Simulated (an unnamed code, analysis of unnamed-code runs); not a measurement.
# Migration in BaSnF6 (R-3): V_F hop (2.7 Å), charge 0, part 3 of 4

How high is the barrier when F changes place in BaSnF6 (R-3)? The case: V_F hop (2.7 Å), charge 0, in a cell of 64 host atoms with 1 F taken out.

unnamed code; plane-wave PAW DFT, PBEsol; nudged elastic band between two relaxed defect structures.

So far: The starting structure; Relaxation of the start point, charge 0; Relaxation of the end point, charge 0.

**4. Nudged elastic band, charge 0**

5 movable images are laid between the ends on a pair-potential path, which keeps atoms from colliding in the first guess. Each image feels the true force across the path and a spring force along it. The highest image is set to climb to the top of the path.

This step: plane-wave PAW DFT, PBEsol; nudged elastic band between two relaxed defect structures.

File q0_M1.neb/input.yaml:

```yaml
crystal:
  lattice:
    - [7.42103056, 4.28453396, 4.90544126]
    - [-7.42103056, 4.28453396, 4.90544126]
    - [0.0, -8.56906801, 4.90544117]
  atoms:
    - { symbol: Ba, position: [-0.00243465, -0.00311952, 0.00505791] }
    - { symbol: Sn, position: [0.25173743, 0.25176972, 0.25058346] }
    - { symbol: F, position: [0.1276226, 0.0877287, 0.28467549] }
    - { symbol: F, position: [0.28705161, 0.1294274, 0.08803696] }
    - { symbol: F, position: [0.41316801, 0.21578544, 0.37483231] }
    - { symbol: F, position: [0.21599408, 0.37120036, 0.41618862] }
    - { symbol: F, position: [0.37786981, 0.41614662, 0.22065363] }
    - { symbol: F, position: [0.08805958, 0.2868397, 0.12999436] }
    - { symbol: Ba, position: [-0.00330305, -0.00309863, 0.49508503] }
    - { symbol: Sn, position: [0.24585693, 0.24501825, 0.75120352] }
    - { symbol: F, position: [0.12587319, 0.08123573, 0.78670518] }
    - { symbol: F, position: [0.28155334, 0.12687122, 0.58567541] }
    - { symbol: F, position: [0.41275389, 0.21259829, 0.86955869] }
    - { symbol: F, position: [0.21445869, 0.36937811, 0.91452661] }
    - { symbol: F, position: [0.36759999, 0.41123474, 0.71593315] }
    - { symbol: F, position: [0.08356465, 0.2828348, 0.630082] }
    - { symbol: Ba, position: [-0.0017931, 0.50265944, 0.00082151] }
    - { symbol: Sn, position: [0.25633395, 0.74575472, 0.24975306] }
    - { symbol: F, position: [0.1347622, 0.58191068, 0.28426129] }
    - { symbol: F, position: [0.28399463, 0.62627472, 0.08115982] }
    - { symbol: F, position: [0.42419842, 0.7030748, 0.36195751] }
    - { symbol: F, position: [0.22756322, 0.8654087, 0.41771245] }
    - { symbol: F, position: [0.37487875, 0.91309202, 0.21786036] }
    - { symbol: F, position: [0.09008877, 0.78397897, 0.13304931] }
    - { symbol: Ba, position: [0.00120034, 0.50367511, 0.50009237] }
    - { symbol: Sn, position: [0.24892458, 0.75301507, 0.7508222] }
    - { symbol: F, position: [0.1287876, 0.5871552, 0.7838173] }
    - { symbol: F, position: [0.2823387, 0.63202307, 0.58468395] }
    - { symbol: F, position: [0.41480444, 0.71399191, 0.8662569] }
    - { symbol: F, position: [0.21765509, 0.87061358, 0.91879256] }
    - { symbol: F, position: [0.37139166, 0.91713042, 0.71848439] }
    - { symbol: F, position: [0.08442756, 0.7887935, 0.63236706] }
    - { symbol: Ba, position: [0.50203648, -0.00327941, 0.00247956] }
    - { symbol: Sn, position: [0.74778349, 0.25562038, 0.24809416] }
    - { symbol: F, position: [0.62530853, 0.09325682, 0.28390892] }
    - { symbol: F, position: [0.78458937, 0.13057863, 0.08740501] }
    - { symbol: F, position: [0.90843885, 0.22322019, 0.37511718] }
    - { symbol: F, position: [0.70527984, 0.38815084, 0.40124382] }
    - { symbol: F, position: [0.87428953, 0.41707337, 0.21548301] }
    - { symbol: F, position: [0.58646596, 0.29104293, 0.12388713] }
    - { symbol: Ba, position: [0.50257144, 0.00058788, 0.50112036] }
    - { symbol: Sn, position: [0.75251534, 0.24989532, 0.75030249] }
    - { symbol: F, position: [0.63108961, 0.08525017, 0.78400222] }
    - { symbol: F, position: [0.78724403, 0.13169879, 0.58532402] }
    - { symbol: F, position: [0.91634197, 0.21777311, 0.87346551] }
    - { symbol: F, position: [0.7144976, 0.37059552, 0.9123585] }
    - { symbol: F, position: [0.8704394, 0.41608523, 0.71435668] }
    - { symbol: F, position: [0.58758299, 0.28393913, 0.62778716] }
    - { symbol: Ba, position: [0.49778336, 0.50064934, -0.01141213] }
    - { symbol: Sn, position: [0.74516958, 0.74079262, 0.25822949] }
    - { symbol: F, position: [0.77641984, 0.61699713, 0.08319697] }
    - { symbol: F, position: [0.92809348, 0.72193009, 0.3774209] }
    - { symbol: F, position: [0.72094905, 0.88418494, 0.421815] }
    - { symbol: F, position: [0.86277887, 0.90441319, 0.21074593] }
    - { symbol: F, position: [0.57576041, 0.7728494, 0.1264498] }
    - { symbol: Ba, position: [0.49134822, 0.49517314, 0.51095009] }
    - { symbol: Sn, position: [0.74860135, 0.75115348, 0.74804701] }
    - { symbol: F, position: [0.62841638, 0.58370788, 0.78011249] }
    - { symbol: F, position: [0.78221142, 0.63149138, 0.5822221] }
    - { symbol: F, position: [0.91231629, 0.71621657, 0.87051526] }
    - { symbol: F, position: [0.71189025, 0.86873965, 0.91365537] }
    - { symbol: F, position: [0.86879968, 0.91686269, 0.7171369] }
    - { symbol: F, position: [0.58167409, 0.78276301, 0.62847864] }
basis:
  ecutwfc: 420
  xc_grid: 2
hamiltonian:
  xc: pbesol
kpoints:
  mp_grid: { grid: [1, 1, 1], shift: [0.25, 0.25, 0.25] }
magnetization:
  spin_polarized: true
  initial_magnetization: 1
  spin_locking: { lock_magnetization: hard }
scf:
  occupations: { method: fixed }
  max_iter: 150
output:
  forces: true
neb:
  images: 5
  f_tol: 0.04
  climbing: true
  initial_path: idpp
  max_iterations: 45
  order_check: false
  final_atoms:
    - { symbol: Ba, position: [-0.00092263, 0.00171876, 0.00409569] }
    - { symbol: Sn, position: [0.24958585, 0.24949738, 0.25370044] }
[... 4 atom lines left out ...]
    - { symbol: F, position: [0.36533668, 0.41523597, 0.21473027] }
[... 30 atom lines left out ...]
    - { symbol: F, position: [0.71643095, 0.37536477, 0.41354493] }
    - { symbol: F, position: [0.86062408, 0.42505771, 0.20367121] }
    - { symbol: F, position: [0.5799288, 0.28445335, 0.12665134] }
[... 5 atom lines left out ...]
    - { symbol: F, position: [0.71975438, 0.37833108, 0.91677015] }
[... 2 atom lines left out ...]
    - { symbol: Ba, position: [0.48716975, 0.4982555, 0.00120886] }
    - { symbol: Sn, position: [0.75697554, 0.74559703, 0.24131556] }
    - { symbol: F, position: [0.62510311, 0.57628081, 0.27326499] }
    - { symbol: F, position: [0.92042639, 0.72137847, 0.38481728] }
    - { symbol: F, position: [0.70980753, 0.86357707, 0.40485392] }
    - { symbol: F, position: [0.87647303, 0.92836058, 0.22225115] }
    - { symbol: F, position: [0.58180567, 0.77696345, 0.11783525] }
[... 7 atom lines left out ...]
    - { symbol: F, position: [0.58631918, 0.78501146, 0.63114948] }
```

Run with:

```sh
$ dft run input.yaml --threads 8 --pin off --max-ram 26378MiB --backend cpu --events-out ev --progress --plain --runs-dir out
```

Numbers of over 12 decimals in the logs are rounded to 6 here.

The log of the run:

```text
[...]
Warning: neb: disabling space-group detection — the band's intermediate images generally break the endpoint symmetry, so the full k-mesh is solved, and no spatial operation symmetrises the density, except that a semilocal band can use its path's symmetry [...]
[...]
parallel-image band execution: 5 concurrent image workers
NEB image 0
Crystal: 63 atoms, lattice volume = 935.830 Å³
Basis set: ecut = 420 eV, 18341 PW (Γ), exchange–correlation on 144×144×144 points (8 copies of the dense FFT grid, shifted against one another)
Bands: 324, of which v1, the nominal top of the filled ones, is band 261 counted from 1 (260 counted from 0)
Symmetry: 1 space group operations
k-points: 1
[...]
Starting moments: Σ|m| = 1 μB on 63 of 63 sites
[...]
SCF iter   1: F=—  HF=-132217.427471 eV  |F-HF|=—  |Δ(HF+E_count)|=         —  Δρ=5.53e-2 (↑5.48e-2 ↓5.53e-2)  dr2=9.93e1  dr2_m=1.85e-1  M=1.000 μB ∫|m|=1.094 μB  β_m=0.30  ethr=3.10e-3  ⟨swp⟩=7.0  Hψ=2426  notcnv=0  defer=120
[...]
SCF iter  12: F=-132181.775063 eV  HF=-132181.775063 eV  |F-HF|=1.92e-8  |Δ(HF+E_count)|=   1.09e-7  Δρ=7.94e-7 (↑7.52e-7 ↓7.94e-7)  dr2=2.35e-8  dr2_m=6.57e-11  M=1.000 μB ∫|m|=1.075 μB  ethr=1.92e-11  ⟨swp⟩=3.0  Hψ=2371  notcnv=0
SCF 1 converged in 12 iterations: F = -132181.775063 eV  dr2 = 2.35e-8
[...]
NSCF: frozen V_eff on 1 k-points
NEB image 6
[...]
SCF iter   1: F=—  HF=-132217.426348 eV  |F-HF|=—  |Δ(HF+E_count)|=         —  Δρ=5.53e-2 (↑5.48e-2 ↓5.53e-2)  dr2=9.93e1  dr2_m=1.85e-1  M=1.000 μB ∫|m|=1.094 μB  β_m=0.30  ethr=3.10e-3  ⟨swp⟩=7.0  Hψ=2426  notcnv=0  defer=120
[...]
SCF iter  12: F=-132181.774925 eV  HF=-132181.774925 eV  |F-HF|=1.95e-8  |Δ(HF+E_count)|=   1.14e-7  Δρ=7.93e-7 (↑7.61e-7 ↓7.93e-7)  dr2=2.39e-8  dr2_m=5.94e-11  M=1.000 μB ∫|m|=1.075 μB  ethr=1.92e-11  ⟨swp⟩=3.0  Hψ=2435  notcnv=0
SCF 2 converged in 12 iterations: F = -132181.774925 eV  dr2 = 2.39e-8
[...]
NEB end point (image 0): max|allowed force component| = 3.120e-3 eV/Å (the criterion of neb.relax_end_points is 1.000e-2)
NEB end point (image 6): max|allowed force component| = 1.223e-2 eV/Å (the criterion of neb.relax_end_points is 1.000e-2)
NEB image 1
[...]
SCF iter   1: F=—  HF=-132216.969385 eV  |F-HF|=—  |Δ(HF+E_count)|=         —  Δρ=5.49e-2 (↑5.46e-2 ↓5.49e-2)  dr2=9.84e1  dr2_m=1.78e-1  M=1.000 μB ∫|m|=1.091 μB  β_m=0.30  ethr=3.10e-3  ⟨swp⟩=7.0  Hψ=2428  notcnv=0  defer=118
[...]
SCF iter  12: F=-132181.485126 eV  HF=-132181.485126 eV  |F-HF|=2.41e-8  |Δ(HF+E_count)|=   1.49e-7  Δρ=8.27e-7 (↑7.97e-7 ↓8.27e-7)  dr2=2.82e-8  dr2_m=6.31e-11  M=1.000 μB ∫|m|=1.068 μB  ethr=1.92e-11  ⟨swp⟩=3.0  Hψ=2451  notcnv=0
SCF 3 converged in 12 iterations: F = -132181.485126 eV  dr2 = 2.82e-8
NEB image 2
[...]
SCF iter   1: F=—  HF=-132216.299227 eV  |F-HF|=—  |Δ(HF+E_count)|=         —  Δρ=5.47e-2 (↑5.44e-2 ↓5.47e-2)  dr2=9.79e1  dr2_m=1.69e-1  M=1.000 μB ∫|m|=1.088 μB  β_m=0.30  ethr=3.10e-3  ⟨swp⟩=6.0  Hψ=2446  notcnv=0  defer=122
[...]
SCF iter  12: F=-132180.878091 eV  HF=-132180.878091 eV  |F-HF|=4.03e-8  |Δ(HF+E_count)|=   8.73e-8  Δρ=9.64e-7 (↑9.26e-7 ↓9.64e-7)  dr2=4.63e-8  dr2_m=4.94e-11  M=1.000 μB ∫|m|=1.071 μB  ethr=1.92e-11  ⟨swp⟩=3.0  Hψ=2444  notcnv=0
SCF 4 converged in 12 iterations: F = -132180.878091 eV  dr2 = 4.63e-8
NEB image 3
SCF iter   1: F=—  HF=-132215.963570 eV  |F-HF|=—  |Δ(HF+E_count)|=         —  Δρ=5.47e-2 (↑5.43e-2 ↓5.47e-2)  dr2=9.76e1  dr2_m=1.59e-1  M=1.000 μB ∫|m|=1.087 μB  β_m=0.30  ethr=3.10e-3  ⟨swp⟩=6.0  Hψ=2446  notcnv=0  defer=122
[...]
SCF iter  12: F=-132180.549001 eV  HF=-132180.549001 eV  |F-HF|=4.26e-8  |Δ(HF+E_count)|=   7.30e-8  Δρ=1.02e-6 (↑1.01e-6 ↓1.02e-6)  dr2=5.61e-8  dr2_m=6.98e-11  M=1.000 μB ∫|m|=1.076 μB  ethr=1.92e-11  ⟨swp⟩=3.0  Hψ=2481  notcnv=0
SCF 5 converged in 12 iterations: F = -132180.549001 eV  dr2 = 5.61e-8
NEB image 4
SCF iter   1: F=—  HF=-132216.356899 eV  |F-HF|=—  |Δ(HF+E_count)|=         —  Δρ=5.48e-2 (↑5.44e-2 ↓5.48e-2)  dr2=9.80e1  dr2_m=1.74e-1  M=1.000 μB ∫|m|=1.088 μB  β_m=0.30  ethr=3.10e-3  ⟨swp⟩=6.0  Hψ=2446  notcnv=0  defer=122
[...]
SCF iter  12: F=-132180.897237 eV  HF=-132180.897237 eV  |F-HF|=2.89e-8  |Δ(HF+E_count)|=   8.98e-8  Δρ=8.68e-7 (↑8.17e-7 ↓8.68e-7)  dr2=3.56e-8  dr2_m=8.75e-11  M=1.000 μB ∫|m|=1.070 μB  ethr=1.92e-11  ⟨swp⟩=3.0  Hψ=2416  notcnv=0
SCF 6 converged in 12 iterations: F = -132180.897237 eV  dr2 = 3.56e-8
NEB image 5
SCF iter   1: F=—  HF=-132217.040597 eV  |F-HF|=—  |Δ(HF+E_count)|=         —  Δρ=5.50e-2 (↑5.47e-2 ↓5.50e-2)  dr2=9.88e1  dr2_m=1.83e-1  M=1.000 μB ∫|m|=1.091 μB  β_m=0.30  ethr=3.10e-3  ⟨swp⟩=6.0  Hψ=2446  notcnv=0  defer=120
[...]
SCF iter  12: F=-132181.492364 eV  HF=-132181.492364 eV  |F-HF|=1.82e-8  |Δ(HF+E_count)|=   1.19e-7  Δρ=7.74e-7 (↑7.24e-7 ↓7.74e-7)  dr2=2.33e-8  dr2_m=7.21e-11  M=1.000 μB ∫|m|=1.068 μB  ethr=1.92e-11  ⟨swp⟩=3.0  Hψ=2446  notcnv=0
SCF 7 converged in 12 iterations: F = -132181.492364 eV  dr2 = 2.33e-8
NEB iter   1: max|band force component| = 3.653e0 eV/Å  barrier→ = 1.2261 eV  barrier← = 1.2259 eV  Δτ_max = 0.1988 Å  (84 SCF iters)
  M     (μB):  +1.0000  +1.0000  +1.0000  +1.0000  +1.0000  +1.0000  +1.0000
  M_abs (μB):   1.0480   1.0391   1.0334   1.0314   1.0331   1.0391   1.0480
NEB image 1
[...]
Starting moments: Σ|m| = 1 μB on 63 of 63 sites; this step starts from the density that it was given
[...]
iter 1 solved again at ethr=1.37e-4 eV; its pass at ethr=3.10e-3 eV (dr2=7.12e-1 eV) is discarded
[...]
SCF iter  10: F=-132181.595080 eV  HF=-132181.595080 eV  |F-HF|=1.08e-8  |Δ(HF+E_count)|=   2.40e-8  Δρ=4.93e-7 (↑4.93e-7 ↓4.63e-7)  dr2=8.83e-9  dr2_m=9.98e-11  M=1.000 μB ∫|m|=1.073 μB  ethr=1.92e-11  ⟨swp⟩=4.0  Hψ=1886  notcnv=0
SCF 8 converged in 10 iterations: F = -132181.595080 eV  dr2 = 8.83e-9
NEB image 2
[...]
SCF iter  10: F=-132181.200384 eV  HF=-132181.200384 eV  |F-HF|=1.67e-8  |Δ(HF+E_count)|=   2.62e-8  Δρ=5.79e-7 (↑5.79e-7 ↓5.52e-7)  dr2=1.36e-8  dr2_m=1.30e-10  M=1.000 μB ∫|m|=1.078 μB  ethr=1.92e-11  ⟨swp⟩=4.0  Hψ=1913  notcnv=0
SCF 9 converged in 10 iterations: F = -132181.200384 eV  dr2 = 1.36e-8
NEB image 3
[...]
SCF 39 converged in 11 iterations: F = -132181.263380 eV  dr2 = 1.72e-8
NEB image 3, for a test of the images' electronic states
[...]
SCF iter  11: F=-132181.263380 eV  HF=-132181.263380 eV  |F-HF|=2.30e-9  |Δ(HF+E_count)|=   9.44e-8  Δρ=9.22e-7 (↑7.72e-7 ↓9.22e-7)  dr2=2.05e-8  dr2_m=2.07e-10  M=1.000 μB ∫|m|=1.096 μB  ethr=1.39e-11  ⟨swp⟩=2.0  Hψ=1931  notcnv=0
SCF 40 converged in 11 iterations: F = -132181.263380 eV  dr2 = 2.05e-8
NEB image 6, for a test of the images' electronic states
[...]
SCF iter  10: F=-132181.774925 eV  HF=-132181.774925 eV  |F-HF|=5.12e-9  |Δ(HF+E_count)|=   7.42e-8  Δρ=6.08e-7 (↑5.67e-7 ↓6.08e-7)  dr2=1.03e-8  dr2_m=1.41e-10  M=1.000 μB ∫|m|=1.075 μB  ethr=1.14e-11  ⟨swp⟩=2.0  Hψ=1881  notcnv=0
SCF 41 converged in 10 iterations: F = -132181.774925 eV  dr2 = 1.03e-8
electronic states of the nudged elastic band's images, tested at iteration 7, where its forces meet neb.f_tol (images are counted from 0 at the initial end point): SCFs from a neighbouring image's density for 0, 3, 6. [...]
SCF converged after 7 iterations
[...]
Magnetization: 1.0000 μB (261.0000 up, 260.0000 down)
Absolute magnetization: 1.0419 μB (∫|ρ↑−ρ↓|, with the PAW one-centre terms)
[...]
Per-site moments (μB) at R_I (Å): [(0.00102804, 1.109252), (5.054465407348668e-5, 0.816019), (0.00053881, 0.816019), [... 60 left out ...]
Free energy (F): -132181.263380 eV
[...]
Internal energy: -132181.263380 eV  (E = F + TS)
E sigma→0 (E₀):  -132181.263380 eV
Fermi energy:    7.263293 (↑ 7.263293, ↓ 3.466141) eV
[...]
--- Forces (eV/Å), atoms counted from 1 ---
  atom   1  Ba    -0.00414284     0.00152167     0.00268702
  atom   2  Sn    -0.00104698     0.00820383     0.00905669
  [... 35 atoms left out ...]
  atom  38  F      0.00021013     0.00060138    -0.00252835
  atom  39  F     -0.00456611    -0.00121006     0.00447067
  atom  40  F      0.00223095     0.00013281    -0.00334010
  [... 5 atoms left out ...]
  atom  46  F      0.00271844    -0.00028479     0.00126505
  [... 2 atoms left out ...]
  atom  49  Ba    -0.00544947     0.00419186     0.00104870
  atom  50  Sn     0.01094034    -0.01250611     0.00623047
  atom  51  F     -0.01611917    -0.00094364     0.01629016
  atom  52  F      0.00730728     0.00123329     0.00040837
  [... 1 atom left out ...]
  atom  54  F      0.00115784    -0.01348189    -0.01752233
  atom  55  F     -0.00361531     0.00645191    -0.00574164
  [... 8 atoms left out ...]
  max |Σ_I F_I| component: 3.49e-5 eV/Å
--- Band table (eV) ---
[...]
this run last wrote the band of iteration 7 to <dir>
--- NEB band (7 images, 7 band iterations, 333 SCF iterations, 42 more in tests of the images' electronic states and relaxations of end points) ---
  forward barrier  = 0.511684 eV
  backward barrier = 0.511545 eV
  climbing image's point = of an order that was not read
  energies are F+E_penalty+E_count in eV, relative to image 0
  image     s (Å)  Δ vs image 0  max|band force component| (eV/Å)     M (μB)  M_abs (μB)
      0    0.0000      0.000000                                 —    +1.0000      1.0480
      1    0.5706      0.080422                          1.474e-2    +1.0000      1.0466
      2    1.1411      0.313041                          2.267e-2    +1.0000      1.0433
  *   3    1.7117      0.511684                          1.791e-2    +1.0000      1.0419
      4    2.2709      0.312737                          1.698e-2    +1.0000      1.0434
      5    2.8302      0.089879                          1.152e-2    +1.0000      1.0471
      6    3.3895      0.000139                                 —    +1.0000      1.0480
  climbing-image geometry (image 3):
  cell:  # Å, volume = 935.8304 Å³
    - [7.42103056, 4.28453396, 4.90544126]
    - [-7.42103056, 4.28453396, 4.90544126]
    - [0.0, -8.56906801, 4.90544117]
  atoms:
    - { symbol: Ba, position: [0.001165, 0.001780, 0.004428] }
    - { symbol: Sn, position: [0.256013, 0.250588, 0.252719] }
    - { symbol: F, position: [0.134738, 0.087446, 0.288712] }
    - { symbol: F, position: [0.290001, 0.129606, 0.088186] }
    - { symbol: F, position: [0.420029, 0.218702, 0.375929] }
    - { symbol: F, position: [0.218580, 0.371619, 0.415963] }
    - { symbol: F, position: [0.377800, 0.416504, 0.220128] }
    - { symbol: F, position: [0.093500, 0.282948, 0.128043] }
    - { symbol: Ba, position: [-0.002956, -0.000829, 0.497700] }
    - { symbol: Sn, position: [0.244668, 0.246111, 0.745065] }
    - { symbol: F, position: [0.125815, 0.082297, 0.782136] }
    - { symbol: F, position: [0.281089, 0.127566, 0.580605] }
    - { symbol: F, position: [0.410352, 0.214964, 0.865168] }
    - { symbol: F, position: [0.210557, 0.368021, 0.909957] }
    - { symbol: F, position: [0.363652, 0.412729, 0.710064] }
    - { symbol: F, position: [0.081339, 0.283076, 0.625993] }
    - { symbol: Ba, position: [0.007683, 0.495010, -0.000704] }
    - { symbol: Sn, position: [0.254286, 0.747765, 0.251331] }
    - { symbol: F, position: [0.133936, 0.582881, 0.285438] }
    - { symbol: F, position: [0.280011, 0.626780, 0.081903] }
    - { symbol: F, position: [0.424491, 0.704557, 0.359860] }
    - { symbol: F, position: [0.226401, 0.864898, 0.420745] }
    - { symbol: F, position: [0.371309, 0.915696, 0.219838] }
    - { symbol: F, position: [0.086810, 0.782947, 0.134163] }
    - { symbol: Ba, position: [-0.003683, 0.504590, 0.494960] }
    - { symbol: Sn, position: [0.246887, 0.753327, 0.748361] }
    - { symbol: F, position: [0.126020, 0.588268, 0.782815] }
    - { symbol: F, position: [0.280718, 0.633117, 0.582195] }
    - { symbol: F, position: [0.410815, 0.713470, 0.864271] }
    - { symbol: F, position: [0.213306, 0.870448, 0.916173] }
    - { symbol: F, position: [0.368731, 0.918808, 0.717275] }
    - { symbol: F, position: [0.081523, 0.788166, 0.631068] }
    - { symbol: Ba, position: [0.499570, -0.001147, 0.001137] }
    - { symbol: Sn, position: [0.748389, 0.254680, 0.244164] }
    - { symbol: F, position: [0.630827, 0.089652, 0.284495] }
    - { symbol: F, position: [0.784645, 0.130712, 0.082269] }
    - { symbol: F, position: [0.906419, 0.220987, 0.375282] }
    - { symbol: F, position: [0.708673, 0.387410, 0.398626] }
    - { symbol: F, position: [0.886459, 0.406827, 0.210598] }
    - { symbol: F, position: [0.580848, 0.276528, 0.120063] }
    - { symbol: Ba, position: [0.502378, 0.003406, 0.503616] }
    - { symbol: Sn, position: [0.752579, 0.253829, 0.753962] }
    - { symbol: F, position: [0.630271, 0.089993, 0.787844] }
    - { symbol: F, position: [0.786778, 0.131901, 0.591100] }
    - { symbol: F, position: [0.918270, 0.219442, 0.873958] }
    - { symbol: F, position: [0.721303, 0.378166, 0.917359] }
    - { symbol: F, position: [0.872655, 0.416859, 0.715225] }
    - { symbol: F, position: [0.588457, 0.288738, 0.631299] }
    - { symbol: Ba, position: [0.485465, 0.496710, -0.010085] }
    - { symbol: Sn, position: [0.745388, 0.765256, 0.254550] }
    - { symbol: F, position: [0.695859, 0.556771, 0.170619] }
    - { symbol: F, position: [0.920799, 0.725699, 0.379289] }
    - { symbol: F, position: [0.715198, 0.883622, 0.432114] }
    - { symbol: F, position: [0.879292, 0.929397, 0.217977] }
    - { symbol: F, position: [0.569317, 0.780793, 0.117026] }
    - { symbol: Ba, position: [0.493567, 0.498159, 0.509711] }
    - { symbol: Sn, position: [0.746203, 0.748861, 0.754170] }
    - { symbol: F, position: [0.623765, 0.583329, 0.785955] }
    - { symbol: F, position: [0.779384, 0.629138, 0.588240] }
    - { symbol: F, position: [0.899528, 0.705761, 0.886376] }
    - { symbol: F, position: [0.711994, 0.870521, 0.918072] }
    - { symbol: F, position: [0.872961, 0.910858, 0.725575] }
    - { symbol: F, position: [0.580902, 0.783454, 0.634154] }
```

Elapsed: 20 min, on 8 threads of Arm Neoverse V1, shared host; peak memory 13 GiB.

Images along the path:

```
image  path (Å)  energy (eV)     F51: x, y, z (Å)
    0     0.000       0.0000  1.183, 5.257, 7.243
    1     0.571       0.0804  1.173, 4.848, 7.136
    2     1.141       0.3130  1.127, 4.343, 7.028
    3     1.712       0.5117  1.032, 3.905, 6.982
    4     2.271       0.3127  0.860, 3.539, 7.024
    5     2.830       0.0899  0.594, 3.141, 7.121
    6     3.389       0.0001  0.362, 2.806, 7.234
```

Read from the output:

```
free energy                           : -132181.2634 eV
total moment                          : 1 μB
integral of the absolute spin density : 1.042 μB
spin contamination                    : 7.84e-4
barrier forward                       : 0.5117 eV
barrier backward                      : 0.5115 eV
end less start                        : 1.39e-4 eV
hop length                            : 2.585 Å
```

Track of the atom that was set to move:

| image | x (Å) | y (Å) | z (Å) | nearest neighbour | distance (Å) |
| --- | --- | --- | --- | --- | --- |
| 0 | 1.183 | 5.257 | 7.243 | Sn | 2.065 |
| 1 | 1.173 | 4.848 | 7.136 | Sn | 2.06 |
| 2 | 1.127 | 4.343 | 7.028 | Sn | 2.061 |
| 3 | 1.032 | 3.905 | 6.982 | Sn | 2.087 |
| 4 | 0.86 | 3.539 | 7.024 | Sn | 2.064 |
| 5 | 0.594 | 3.141 | 7.121 | Sn | 2.058 |
| 6 | 0.362 | 2.806 | 7.234 | Sn | 2.066 |

The band met its tolerance of 0.04 eV/Å after 7 iterations, with image 3 on top (the start counts as 0). F51, which moves farthest between the ends, has 1 Sn at 2.06 Å nearest at the start and 1 Sn at 2.09 Å at the top.

[end of part 3 of 4]

[Logs are printed without paths, hosts, clocks, repeated set-up lines and the standing remarks that a program may print on its own settings, such as how far it seeks lower states.]

[Hosts, paths, dates, database ids (printed as entryN), source tags and the programs' standing remarks are cut or masked in the printed files.]
